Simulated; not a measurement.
## Al2ZnO4 (Gahnite): band gap by G0W0 on LDA

How far does one-shot GW move the LDA gap of Al2ZnO4 (Gahnite)?

Method: LDA, then G0W0 on it, plane waves, PAW.

### Step 1. The structure

Symmetry: Fd-3m, No. 227, cubic system. Conventional cell: a = 8.085 Å, b = 8.085 Å, c = 8.085 Å, α = 90.00°, β = 90.00°, γ = 90.00°. Al has 6 O at 1.91 Å nearest. Zn has 4 O at 1.95 Å nearest. Nearest to O lie 3 Al at 1.91 Å and 1 Zn at 1.95 Å. Farther neighbours and most contacts between anions are not listed.

Coordinates:

```cif
data_structure
_symmetry_space_group_name_H-M 'Fd-3m:1'
_symmetry_Int_Tables_number 227
_cell_length_a 8.0854
_cell_length_b 8.0854
_cell_length_c 8.0854
_cell_angle_alpha 90.000
_cell_angle_beta 90.000
_cell_angle_gamma 90.000
_cell_volume 528.57
loop_
_atom_site_label
_atom_site_type_symbol
_atom_site_symmetry_multiplicity
_atom_site_Wyckoff_symbol
_atom_site_fract_x
_atom_site_fract_y
_atom_site_fract_z
_atom_site_occupancy
Al1 Al 16 d 0.12500 0.62500 0.12500 1
Zn1 Zn 8 a 0.25000 0.25000 0.25000 1
O1 O 32 e 0.38940 0.38940 0.38940 1
```

The cell and positions come from the Crystallography Open Database and are kept as given unless a step says otherwise.

The logs state that the PAW files were generated under PBE.

### Step 2. Bands along the symmetry lines

Levels along a band path and on the mesh show where this functional puts the band edges.

This step: DFT, LDA, plane waves, PAW; PAW set soft_1.

input.yaml reads:

```yaml
crystal:
  lattice:
    - [0.0, 4.0427, 4.0427]
    - [4.0427, 0.0, 4.0427]
    - [4.0427, 4.0427, 0.0]
  atoms:
    - { symbol: Al, position: [0.125, 0.125, 0.125] }
    - { symbol: Al, position: [0.625, 0.125, 0.125] }
    - { symbol: Al, position: [0.125, 0.125, 0.625] }
    - { symbol: Al, position: [0.125, 0.625, 0.125] }
    - { symbol: Zn, position: [0.75, 0.75, 0.75] }
    - { symbol: Zn, position: [0.5, 0.5, 0.5] }
    - { symbol: O, position: [0.8894, 0.8894, 0.8894] }
    - { symbol: O, position: [0.9182, 0.3606, 0.3606] }
    - { symbol: O, position: [0.8894, 0.8894, 0.3318] }
    - { symbol: O, position: [0.3606, 0.9182, 0.3606] }
    - { symbol: O, position: [0.3318, 0.8894, 0.8894] }
    - { symbol: O, position: [0.3606, 0.3606, 0.3606] }
    - { symbol: O, position: [0.8894, 0.3318, 0.8894] }
    - { symbol: O, position: [0.3606, 0.3606, 0.9182] }
kpoints:
  mp_grid: { grid: [6, 6, 6] }
  band_path:
    path:
      - [[0.0, 0.0, 0.0], [0.5, 0.0, 0.5], [0.625, 0.25, 0.625]]
      - [[0.375, 0.375, 0.75], [0.0, 0.0, 0.0], [0.5, 0.5, 0.5], [0.5, 0.25, 0.75], [0.5, 0.0, 0.5]]
    npoints: 10
hamiltonian:
  xc: lda
  pseudopotentials: { kind: paw, paw: { folder: soft_1 }, xc_functional: pbe }
scf:
  occupations: { method: fermi_dirac, width: 0.02 }
  n_extra_bands: 8
output:
  eigenvalues: true
  write_density: true
  write_potential: true
  elf: true
  volumetric_format: npy
```

Started as:

```sh
> dft run input.yaml --threads 3 --pin off --max-ram 92160MiB --backend cuda --events-out ev --progress --plain --runs-dir out --devices 1 --max-vram 13GiB
```

Numbers of over 12 decimals in the logs are rounded to 6 here.

Output:

```text
scf.n_extra_bands = 8 over 42 filled bands (N_el = 84.0): the run solves 50 bands
GPUs: using 1 of 1 available (devices: 1).
Engine: dft, x86_64-unknown-linux-gnu
Pseudopotentials: kind: paw
Pseudopotential: Al, paw, valence charge 3, recommended cutoff 420 eV (normal), soft_1/Al.paw
Pseudopotential: Zn, paw, valence charge 12, recommended cutoff 420 eV (normal), soft_1/Zn.paw
Pseudopotential: O, paw, valence charge 6, recommended cutoff 420 eV (normal), soft_1/O.paw
Functional definition: SPW92
  exchange = slater_x
  correlation = pw_c
device memory: the entry about to start is reckoned to put 3.6 GiB on a device that reports 33.7 GiB free (of which the cap on the GPU budget leaves the run 13.0 GiB)
GPU FFT provider: cuFFT
GPU libraries: cuBLAS 13.8.2, cuFFT 12.4.0, cuSOLVER 12.3.4
Crystal: 14 atoms, lattice volume = 132.143 Å³
Basis set: ecut = 420 eV, 2637 PW (Γ)
Bands: 50, of which v1, the nominal top of the filled ones, is band 42 counted from 1 (41 counted from 0)
Symmetry: 48 space group operations
Space group: Fd-3m (ITA 227), of the structure as read, at distance tolerance 5.1e-5 Å
k-points: 16 of 216
Non-local potential: Al, projectors of the file, l = 0: 2, l = 1: 2, l = 2: 1
Non-local potential: Zn, projectors of the file, l = 0: 2, l = 1: 2, l = 2: 3, l = 3: 1
Non-local potential: O, projectors of the file, l = 0: 2, l = 1: 2, l = 2: 1
PAW form: soft (Blöchl's): semilocal exchange-correlation on the pseudo side does not see the compensation charge
PAW frozen core: Al, regenerated for the run's functional, and the local potential with it (the file was generated under x = pbe(κ = 0.804, μ = 0.219515), c = pbe(β = 0.066725))
PAW frozen core: Zn, regenerated for the run's functional, and the local potential with it (the file was generated under x = pbe(κ = 0.804, μ = 0.219515), c = pbe(β = 0.066725))
PAW frozen core: O, regenerated for the run's functional, and the local potential with it (the file was generated under x = pbe(κ = 0.804, μ = 0.219515), c = pbe(β = 0.066725))
PAW one-centre angular grid: Al, 110 points (default); XC on 64 Gauss nodes
PAW one-centre angular grid: Zn, 590 points (default); XC on 64 Gauss nodes
PAW one-centre angular grid: O, 110 points (default); XC on 64 Gauss nodes
Initial density: superposition of atomic densities (chi_scale 0.1, normalization cell, long waves kept (reshape's long-wave potential 0.23 eV rms))
Initial wavefunctions: pseudopotential atomic-orbital guess
GPU buffer pool allocated for 64000 grid points (all kernels)
GPU transforms: local potential and band sums: pruned to the plane-wave sphere, on 40×40×40
Functional: x = slater, c = lda
SCF iter   1: F=—  HF=-13009.702249 eV  |F-HF|=—  |Δ(HF+E_count)|=         —  Δρ=1.23e-1  dr2=1.43e1  ethr=3.10e-3  ⟨swp⟩=10.1  Hψ=3925  notcnv=0
preconditioner: auto → Resta (q_TF=auto, 2.530 Å⁻¹)  ε∞=4.6  [insulator: Δε(μ)=4.737 eV  Ē_g=15.684 eV  σ=0.020 eV  W_gap=1.00  n_scr=26 (ndim 8)  ℏωp=29.6 eV  f_vac=0.000  D(μ)=0.00/eV (n_scr^D=0)  ε∞_Penn≈4.6]
SCF iter   2: F=—  HF=-13005.337637 eV  |F-HF|=—  |Δ(HF+E_count)|=    4.36e0  Δρ=3.52e-2  dr2=1.23e0  ethr=3.10e-3  ⟨swp⟩=3.4  Hψ=1777  notcnv=0  defer=46
SCF iter   3: F=—  HF=-13004.728995 eV  |F-HF|=—  |Δ(HF+E_count)|=   6.09e-1  Δρ=2.03e-2  dr2=4.41e-1  ethr=1.47e-3  ⟨swp⟩=2.1  Hψ=1542  notcnv=0  defer=45
SCF iter   4: F=—  HF=-13004.653574 eV  |F-HF|=—  |Δ(HF+E_count)|=   7.54e-2  Δρ=1.07e-2  dr2=6.70e-2  ethr=5.25e-4  ⟨swp⟩=3.0  Hψ=1599  notcnv=0  defer=47
SCF iter   5: F=—  HF=-13004.663277 eV  |F-HF|=—  |Δ(HF+E_count)|=   9.70e-3  Δρ=3.82e-3  dr2=8.52e-3  ethr=7.97e-5  ⟨swp⟩=3.0  Hψ=1458  notcnv=0  defer=47
SCF iter   6: F=—  HF=-13004.661139 eV  |F-HF|=—  |Δ(HF+E_count)|=   2.14e-3  Δρ=8.77e-4  dr2=4.60e-4  ethr=1.01e-5  ⟨swp⟩=2.1  Hψ=1421  notcnv=0  defer=47
SCF iter   7: F=—  HF=-13004.661308 eV  |F-HF|=—  |Δ(HF+E_count)|=   1.69e-4  Δρ=1.00e-4  dr2=9.63e-6  ethr=5.48e-7  ⟨swp⟩=2.0  Hψ=1294  notcnv=0  defer=47
SCF iter   8: F=—  HF=-13004.661319 eV  |F-HF|=—  |Δ(HF+E_count)|=   1.06e-5  Δρ=1.60e-5  dr2=3.53e-7  ethr=1.15e-8  ⟨swp⟩=2.0  Hψ=1385  notcnv=0  defer=47
SCF iter   9: F=-13004.661319 eV  HF=-13004.661319 eV  |F-HF|=1.83e-9  |Δ(HF+E_count)|=   4.05e-9  Δρ=2.55e-6  dr2=9.63e-9  ethr=1.19e-10  ⟨swp⟩=12.8  Hψ=2729  notcnv=0
SCF 1 converged in 9 iterations: F = -13004.661319 eV  dr2 = 9.63e-9
  greatest PAW one-centre occupation: 0.988 electrons in one spin orbital (limit 2), on the Zn atom at site 5 (counted from 0), in its partial waves of l = 2
device memory: the entry about to start is reckoned to put 2.8 GiB on a device that reports 33.7 GiB free (of which the cap on the GPU budget leaves the run 13.0 GiB)
NSCF: frozen V_eff on 62 k-points
SCF converged after 9 iterations
Free energy (F): -13004.661319 eV
Harris-Foulkes:  -13004.661319 eV  (|F-HF|=1.83e-9)
Internal energy: -13004.661319 eV  (E = F + TS)
E sigma→0 (E₀):  -13004.661319 eV
Fermi energy:    9.130122 eV
--- Per-component energies (eV) ---
  E_band       = 109.493290
  E_kinetic    = 1763.104793
  E_local      = -6581.671097  (includes V_loc(G=0)·N_el)
  E_nonlocal   = 2128.796820
  E_hartree    = 2492.598831
  E_xc         = -878.196598
  E_vxc        = -958.481232  (∫ρ·V_xc dr)
  E_paw        = -6653.965980  (= ΣΔE_a)
  E_vpaw       = -1227.455609  (= ΣTr[D̂ρ^β])
  E_aug_tail   = 0.006221  (compensation charges beyond the density's cutoff)
  E_ewald      = -5279.446833
  E_core_change = 4.112525  (= ΣΔE_core)
  E_smearing   = -0.000000  (= −TS)
  E_closure    = 0.000000  (closes the sum)
  Σ components = -13004.661319   (vs F -13004.661319, Δ=0.00e0)
--- Band table (eV; the first three rows and the last of 16) ---
  k-point 0: bands = [... 38 lower, 6.5781, 7.0984, 7.0984, 7.0984, 11.1159, 14.2554, 14.7737, 14.7737, ... 4 higher]
  k-point 1: bands = [... 38 lower, 6.5652, 6.5865, 7.0649, 7.0649, 11.5818, 14.1609, 14.9890, 14.9890, ... 4 higher]
  k-point 2: bands = [... 38 lower, 6.5921, 6.5921, 6.9394, 6.9394, 12.4957, 13.8831, 15.2873, 15.4959, ... 4 higher]
  k-point 15: bands = [... 38 lower, 6.3782, 6.3782, 6.5292, 6.5292, 13.9651, 13.9651, 15.6388, 15.6388, ... 4 higher]
```

The job ended after 3.4 s (1 × NVIDIA H100 80GB HBM3 (shared by 6 runs) with 3 threads of AMD EPYC 7R13 (Zen 3), shared host; peak memory 0.92 GiB).

Reading the cycles: dr2 is the Hartree energy of the density residual (eV), the measure of convergence; HF is the Harris–Foulkes estimate of the energy, which meets the free energy F at convergence.

Numbers from this step:

```
filled bands         : 42
gap                  : 4.015 eV
valence top at       : k = (0.075, 0.075, 0.150)
conduction bottom at : Γ
least direct gap     : 4.017 eV
```

Over mesh and path the gap is 4.015 eV, from k = (0.075, 0.075, 0.150) to k = Γ. The least direct gap found is 4.017 eV, at k = Γ. On the 6×6×6 mesh alone the same run gives 4.017 eV, so that mesh misses an edge of LDA: 4.017 − 4.015 = +0.002 eV.

Electronic bands along the path, in eV, zero at the top of the highest nominally filled band:

```csv
point,band 39,band 40,band 41,band 42,band 43,band 44,band 45,band 46
Γ,-0.52,0.00,0.00,0.00,4.01,7.15,7.67,7.67
halfway,-0.57,-0.57,-0.26,-0.26,5.21,7.18,8.18,8.18
X,-0.74,-0.74,-0.52,-0.52,6.80,6.80,8.83,8.83
halfway,-0.76,-0.71,-0.64,-0.44,6.81,6.82,8.56,8.87
U,-0.92,-0.80,-0.69,-0.31,6.75,6.89,8.18,8.95
jump to K,-0.92,-0.80,-0.69,-0.31,6.75,6.89,8.18,8.95
halfway,-0.64,-0.60,-0.39,-0.04,5.28,7.03,7.86,8.39
Γ,-0.52,0.00,0.00,0.00,4.01,7.15,7.67,7.67
halfway,-0.53,-0.53,-0.09,-0.09,4.92,6.95,8.12,8.13
L,-0.41,-0.41,-0.30,-0.30,6.13,6.33,8.28,8.71
halfway,-0.84,-0.72,-0.39,-0.32,6.42,6.74,8.13,8.81
W,-0.69,-0.69,-0.62,-0.62,6.89,6.89,8.47,8.47
halfway,-0.73,-0.73,-0.55,-0.55,6.84,6.84,8.62,8.62
X,-0.74,-0.74,-0.52,-0.52,6.80,6.80,8.83,8.83
```

Valence density in the ac plane at fractional y = 0.332, with atoms of O within 0.2 Å of it. It is the smooth field of the valence electrons, not physical close to the nuclei.

Values in e/Å³, 16 rows by 16 columns, each cell a mean:
```
0.6 0.2 0.2 0.6 2.4 6.1 6.1 2.6 0.7 0.2 0.2 0.5 1.9 4.6 4.9 2.2
1.2 0.3 0.2 0.3 1.1 4.0 6.0 3.7 1.1 0.3 0.1 0.3 1.3 4.7 7.5 4.9
1.6 0.4 0.1 0.1 0.3 1.2 2.5 2.3 1.0 0.3 0.1 0.1 0.5 2.0 4.7 4.6
1.1 0.4 0.1 0.1 0.1 0.3 0.6 0.8 0.6 0.3 0.1 0.1 0.2 0.5 1.3 1.9
0.5 0.3 0.1 0.1 0.1 0.1 0.2 0.4 0.3 0.2 0.1 0.1 0.1 0.1 0.3 0.5
0.2 0.2 0.1 0.1 0.1 0.1 0.2 0.4 0.5 0.4 0.2 0.1 0.1 0.1 0.1 0.2
0.2 0.2 0.2 0.3 0.3 0.3 0.2 0.4 0.6 0.6 0.4 0.2 0.3 0.3 0.3 0.2
0.3 0.2 0.3 0.6 1.0 1.1 0.6 0.4 0.5 0.6 0.5 0.3 0.6 1.0 1.1 0.7
0.8 0.3 0.3 0.8 2.2 3.7 2.5 0.9 0.4 0.4 0.4 0.4 0.8 2.3 3.7 2.6
2.2 0.6 0.3 0.6 2.3 6.0 6.1 2.5 0.6 0.2 0.2 0.2 0.6 2.5 6.0 6.1
3.4 1.0 0.3 0.3 1.0 3.8 6.0 3.7 1.1 0.3 0.1 0.1 0.3 1.2 4.0 6.1
2.1 0.9 0.3 0.2 0.3 1.0 2.3 2.2 1.0 0.3 0.1 0.1 0.1 0.3 1.1 2.4
0.8 0.5 0.3 0.2 0.2 0.3 0.6 0.8 0.6 0.3 0.1 0.1 0.1 0.1 0.3 0.6
0.3 0.3 0.3 0.3 0.3 0.3 0.3 0.3 0.3 0.2 0.1 0.1 0.1 0.1 0.2 0.2
0.2 0.2 0.3 0.5 0.9 1.0 0.6 0.3 0.2 0.2 0.2 0.3 0.4 0.4 0.3 0.2
0.2 0.2 0.3 0.8 2.1 3.4 2.2 0.8 0.3 0.2 0.2 0.5 1.1 1.6 1.2 0.6
```
Columns run along a (5.7 Å), rows up along c (5.7 Å). Atoms in or near the plane, at fractional coordinates: O at (0.92, 0.36), O at (0.36, 0.36), O at (0.89, 0.89), O at (0.36, 0.92).

ELF in the ac plane at fractional y = 0.332, with atoms of O within 0.2 Å of it. It is the smooth field of the valence electrons, not physical close to the nuclei.

Ten even steps from '0' (0.04) to '9' (0.82), each cell a mean:
```
8228966983289879
9514986994159747
9611589995016978
9610146764002699
8510001221000158
3200000111000012
1024541111114543
4148996211126998
8338999721127999
9626966961016966
8722786994004886
9830379995001599
8620026884000148
4212322342011112
1126876310256652
3148989841389998
```
Columns run along a (5.7 Å), rows up along c (5.7 Å). Atoms in or near the plane, at fractional coordinates: O at (0.92, 0.36), O at (0.36, 0.36), O at (0.89, 0.89), O at (0.36, 0.92).

[end of part 1 of 2]

[Paths, hosts, dates, memory and timing lines, banners, echoed tables and standing remarks are left out of the program output.]

[Logs are printed without paths, hosts, clocks, repeated set-up lines and the standing remarks that a program may print on its own settings, such as how far it seeks lower states.]

[Runs of the session that timed out or met a known fault of the program may be left out.]

[Cells called generated may have been cut or substituted from an entry of the Crystallography Open Database or the Materials Project.]

[Hosts, paths, dates, database ids (printed as entryN), source tags and the programs' standing remarks are cut or masked in the printed files.]

[Where an RPA ε∞ is given, it is that of the G0W0 mesh and is not shown converged in it. Names of k-points follow the symmetry that the program found, which can be lower than the space group named. Band edges on a path are those of the sampled points; other points can move an edge, and change direct to indirect where valleys lie close.]

[Hybrid gaps are those of their k-mesh and are not shown converged in it.]
